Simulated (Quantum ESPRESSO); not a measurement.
# Magnetic state of KMnAs from several starts

A self-consistent run ends on one state, which hangs on the start. Several orders of KMnAs are started in Quantum ESPRESSO and their energies compared.

Method: PBEsol; plane waves with GBRV 1.5 PBEsol potentials, no spin-orbit coupling, in Quantum ESPRESSO 7.5.

Report form: the programs' logs are mostly left out.

## 1. The starting structure

Symmetry: P4/nmm, No. 129, tetragonal system. The conventional cell has a = 4.372 Å, b = 4.372 Å, c = 7.975 Å, α = 90.00°, β = 90.00°, γ = 90.00°. K has 6 As at 3.40 to 4.13 Å and 4 Mn at 3.53 Å and 4 K at 3.94 Å nearest. Mn has 4 As at 2.58 Å and 4 Mn at 3.09 Å and 4 K at 3.53 Å nearest. Nearest to As lie 4 Mn at 2.58 Å and 6 K at 3.40 to 4.13 Å and 4 As at 4.12 Å. Farther neighbours are not listed.

The cell comes from Materials Project 2023-11-01, a database of computed structures, and need not be the stable phase.

## 2. Start 1: ferro ++

The signs are those of the starting moments on the seeded atoms, the atoms that are given a moment.

Contents of pw.in:

```
&CONTROL
  calculation = 'scf'
  prefix = 'pwscf'
  outdir = './tmp'
  pseudo_dir = './pseudo'
  disk_io = 'nowf'
/
&SYSTEM
  ibrav = 0
  celldm(1) = 8
  nat = 6
  ntyp = 3
  ecutwfc = 40
  ecutrho = 280
  nbnd = 43
  occupations = 'smearing'
  smearing = 'fd'
  degauss = 0.00367493
  nspin = 2
  starting_magnetization(1) = 0
  starting_magnetization(2) = 0.2333
  starting_magnetization(3) = 0
/
&ELECTRONS
  conv_thr = 1.2d-08
  electron_maxstep = 150
  mixing_beta = 0.3
/
ATOMIC_SPECIES
K      39.0983 k_pbesol_v1.4.uspp.F.UPF
Mn     54.9380 mn_pbesol_v1.5.uspp.F.UPF
As     74.9216 as_pbesol_v1.uspp.F.UPF
CELL_PARAMETERS alat
   1.0327039104112    0.0000000000000    0.0000000000000
   0.0000000000000    1.0327039104112    0.0000000000000
   0.0000000000000    0.0000000000000    1.8837335668688
ATOMIC_POSITIONS crystal
K       0.5000000000    0.0000000000    0.6528580000
K       0.0000000000    0.5000000000    0.3471420000
Mn      0.5000000000    0.5000000000    0.0000000000
Mn      0.0000000000    0.0000000000    0.0000000000
As      0.5000000000    0.0000000000    0.1707350000
As      0.0000000000    0.5000000000    0.8292650000
K_POINTS automatic
8 8 6 0 0 0
```

Started as:

```bash
> OMP_NUM_THREADS=1 mpirun -n 4 pw.x -nk 4 -in pw.in > pw.out
```

Elapsed: 2.9 min, on 4 MPI ranks of Intel Xeon at 2.70GHz, shared host; peak memory 1 GiB; 11 min of CPU time.

Spin moment in the atom's sphere by atom:

| atom | spin moment in the atom's sphere (μB) |
| --- | --- |
| K1 | 0.04 |
| K2 | 0.04 |
| Mn3 | 3.65 |
| Mn4 | 3.65 |
| As5 | -0.05 |
| As6 | -0.05 |

Numbers from this step:

| Quantity | Value |
| --- | --- |
| smearing term TS | 0.03127 eV |
| magnetization | 8.185 μB |
| absolute magnetization | 8.5 μB |
| final state | ferromagnetic |

## 3. Start 2: antiferro q=(0,1/2,0) +−+−

The cell is doubled to 12 atoms to hold this order. The wavevector q is in fractions of the reciprocal vectors of the crystal's primitive cell, as the cells of these inputs are built from it; moments change sign between cells as cos(2π q·R).

Contents of pw.in:

```
&CONTROL
  calculation = 'scf'
  prefix = 'pwscf'
  outdir = './tmp'
  pseudo_dir = './pseudo'
  disk_io = 'nowf'
/
&SYSTEM
  ibrav = 0
  celldm(1) = 8
  nat = 12
  ntyp = 4
  ecutwfc = 40
  ecutrho = 280
  nbnd = 74
  occupations = 'smearing'
  smearing = 'fd'
  degauss = 0.00367493
  nspin = 2
  starting_magnetization(1) = 0
  starting_magnetization(2) = 0.2333
  starting_magnetization(3) = -0.2333
  starting_magnetization(4) = 0
/
&ELECTRONS
  conv_thr = 2.4d-08
  electron_maxstep = 150
  mixing_beta = 0.3
/
ATOMIC_SPECIES
K      39.0983 k_pbesol_v1.4.uspp.F.UPF
Mn1    54.9380 mn_pbesol_v1.5.uspp.F.UPF
Mn2    54.9380 mn_pbesol_v1.5.uspp.F.UPF
As     74.9216 as_pbesol_v1.uspp.F.UPF
CELL_PARAMETERS alat
   1.0327039104112    0.0000000000000    0.0000000000000
   0.0000000000000    2.0654078208223    0.0000000000000
   0.0000000000000    0.0000000000000    1.8837335668688
ATOMIC_POSITIONS crystal
K       0.5000000000    0.0000000000    0.6528580000
K       0.5000000000    0.5000000000    0.6528580000
K       0.0000000000    0.2500000000    0.3471420000
K       0.0000000000    0.7500000000    0.3471420000
Mn1     0.5000000000    0.2500000000    0.0000000000
Mn2     0.5000000000    0.7500000000    0.0000000000
Mn1     0.0000000000    0.0000000000    0.0000000000
Mn2     0.0000000000    0.5000000000    0.0000000000
As      0.5000000000    0.0000000000    0.1707350000
As      0.5000000000    0.5000000000    0.1707350000
As      0.0000000000    0.2500000000    0.8292650000
As      0.0000000000    0.7500000000    0.8292650000
K_POINTS automatic
8 4 6 0 0 0
```

It took 18 min on 4 MPI ranks; peak memory 2.6 GiB.

Spin moment in the atom's sphere by atom:

| atom | spin moment in the atom's sphere (μB) |
| --- | --- |
| K1 | 0.00 |
| K2 | 0.00 |
| K3 | 0.00 |
| K4 | 0.00 |
| Mn5 | 3.74 |
| Mn6 | -3.74 |
| Mn7 | 3.74 |
| Mn8 | -3.74 |
| As9 | 0.00 |
| As10 | 0.00 |
| As11 | 0.00 |
| As12 | 0.00 |

This step gave:

```
smearing term TS       : 0.02508 eV
magnetization          : 0 μB
absolute magnetization : 17.02 μB
final state            : antiferromagnetic
```

## 4. Run 3 (antiferro +−)

Contents of pw.in:

```
&CONTROL
  calculation = 'scf'
  prefix = 'pwscf'
  outdir = './tmp'
  pseudo_dir = './pseudo'
  disk_io = 'nowf'
/
&SYSTEM
  ibrav = 0
  celldm(1) = 8
  nat = 6
  ntyp = 4
  ecutwfc = 40
  ecutrho = 280
  nbnd = 39
  occupations = 'smearing'
  smearing = 'fd'
  degauss = 0.00367493
  nspin = 2
  starting_magnetization(1) = 0
  starting_magnetization(2) = 0.2333
  starting_magnetization(3) = -0.2333
  starting_magnetization(4) = 0
/
&ELECTRONS
  conv_thr = 1.2d-08
  electron_maxstep = 150
  mixing_beta = 0.3
/
ATOMIC_SPECIES
K      39.0983 k_pbesol_v1.4.uspp.F.UPF
Mn1    54.9380 mn_pbesol_v1.5.uspp.F.UPF
Mn2    54.9380 mn_pbesol_v1.5.uspp.F.UPF
As     74.9216 as_pbesol_v1.uspp.F.UPF
CELL_PARAMETERS alat
   1.0327039104112    0.0000000000000    0.0000000000000
   0.0000000000000    1.0327039104112    0.0000000000000
   0.0000000000000    0.0000000000000    1.8837335668688
ATOMIC_POSITIONS crystal
K       0.5000000000    0.0000000000    0.6528580000
K       0.0000000000    0.5000000000    0.3471420000
Mn1     0.5000000000    0.5000000000    0.0000000000
Mn2     0.0000000000    0.0000000000    0.0000000000
As      0.5000000000    0.0000000000    0.1707350000
As      0.0000000000    0.5000000000    0.8292650000
K_POINTS automatic
8 8 6 0 0 0
```

The job ended after 3.1 min (4 MPI ranks; peak memory 0.99 GiB; 12 min of CPU time).

Spin moment in the atom's sphere by atom:

| atom | spin moment in the atom's sphere (μB) |
| --- | --- |
| K1 | 0.00 |
| K2 | 0.00 |
| Mn3 | 3.69 |
| Mn4 | -3.69 |
| As5 | 0.00 |
| As6 | 0.00 |

This step gave:

```
smearing term TS       : 6.27e-5 eV
magnetization          : 0 μB
absolute magnetization : 8.299 μB
final state            : antiferromagnetic
```

## 5. Run 4 (antiferro q=(1/2,1/2,0) +−+−)

This order needs a doubled cell of 12 atoms.

Contents of pw.in:

```
&CONTROL
  calculation = 'scf'
  prefix = 'pwscf'
  outdir = './tmp'
  pseudo_dir = './pseudo'
  disk_io = 'nowf'
/
&SYSTEM
  ibrav = 0
  celldm(1) = 8
  nat = 12
  ntyp = 4
  ecutwfc = 40
  ecutrho = 280
  nbnd = 74
  occupations = 'smearing'
  smearing = 'fd'
  degauss = 0.00367493
  nspin = 2
  starting_magnetization(1) = 0
  starting_magnetization(2) = 0.2333
  starting_magnetization(3) = -0.2333
  starting_magnetization(4) = 0
/
&ELECTRONS
  conv_thr = 2.4d-08
  electron_maxstep = 150
  mixing_beta = 0.3
/
ATOMIC_SPECIES
K      39.0983 k_pbesol_v1.4.uspp.F.UPF
Mn1    54.9380 mn_pbesol_v1.5.uspp.F.UPF
Mn2    54.9380 mn_pbesol_v1.5.uspp.F.UPF
As     74.9216 as_pbesol_v1.uspp.F.UPF
CELL_PARAMETERS alat
   2.0654078208223    0.0000000000000    0.0000000000000
   1.0327039104112    1.0327039104112    0.0000000000000
   0.0000000000000    0.0000000000000    1.8837335668688
ATOMIC_POSITIONS crystal
K       0.2500000000    0.0000000000    0.6528580000
K       0.7500000000    0.0000000000    0.6528580000
K       0.7500000000    0.5000000000    0.3471420000
K       0.2500000000    0.5000000000    0.3471420000
Mn1     0.0000000000    0.5000000000    0.0000000000
Mn2     0.5000000000    0.5000000000    0.0000000000
Mn1     0.0000000000    0.0000000000    0.0000000000
Mn2     0.5000000000    0.0000000000    0.0000000000
As      0.2500000000    0.0000000000    0.1707350000
As      0.7500000000    0.0000000000    0.1707350000
As      0.7500000000    0.5000000000    0.8292650000
As      0.2500000000    0.5000000000    0.8292650000
K_POINTS automatic
4 8 6 0 0 0
```

It took 15 min on 4 MPI ranks; peak memory 2.3 GiB; 60 min of CPU time.

This step gave:

```
smearing term TS       : 6.35e-4 eV
magnetization          : 0 μB
absolute magnetization : 16.55 μB
final state            : antiferromagnetic
largest moment         : 3.709 μB
```

## 6. Ranking

An order is kept where moments of 0.15 μB or more survive with the typed signs; meshes match where a doubled cell samples the same k points as the first cell.

Orders:

| start | final state | typed order kept | energy over the lowest (meV a seeded atom) | largest site moment (μB) | net moment (μB a cell of the first run) | mesh matched | CPU time (s) |
| --- | --- | --- | --- | --- | --- | --- | --- |
| ferro ++ | ferromagnetic | yes | 416.8 | 3.652 | 8.185 | yes | 687.6 |
| antiferro q=(0,1/2,0) +-+- | antiferromagnetic | yes | 197.5 | 3.744 | 0 | yes | 4214 |
| antiferro +- | antiferromagnetic | yes | 0 | 3.691 | 0 | yes | 747 |
| antiferro q=(1/2,1/2,0) +-+- | antiferromagnetic | yes | 131.6 | 3.709 | 0 | yes | 3585 |

## 7. Outcome

```
lowest state found      : antiferromagnetic (from antiferro +-)
largest site moment     : 3.69 μB
next state with moments : antiferromagnetic, 132 meV a seeded atom higher
```

**Reading.** Only these 4 starts were compared; other wavevectors, canted and longer-period orders were not.

[Logs and program files are shortened in this print: banners, set-up blocks, solver, clock and traceback lines can be left out without a mark of their own.]

[Logs are printed without paths, hosts, clocks, repeated set-up lines and the standing remarks that a program may print on its own settings, such as how far it seeks lower states.]

[Hosts, paths, dates, database ids (printed as entryN), source tags and the programs' standing remarks are cut or masked in the printed files.]

[Where a cell is said to come from a database of computed structures, the database is the Materials Project.]
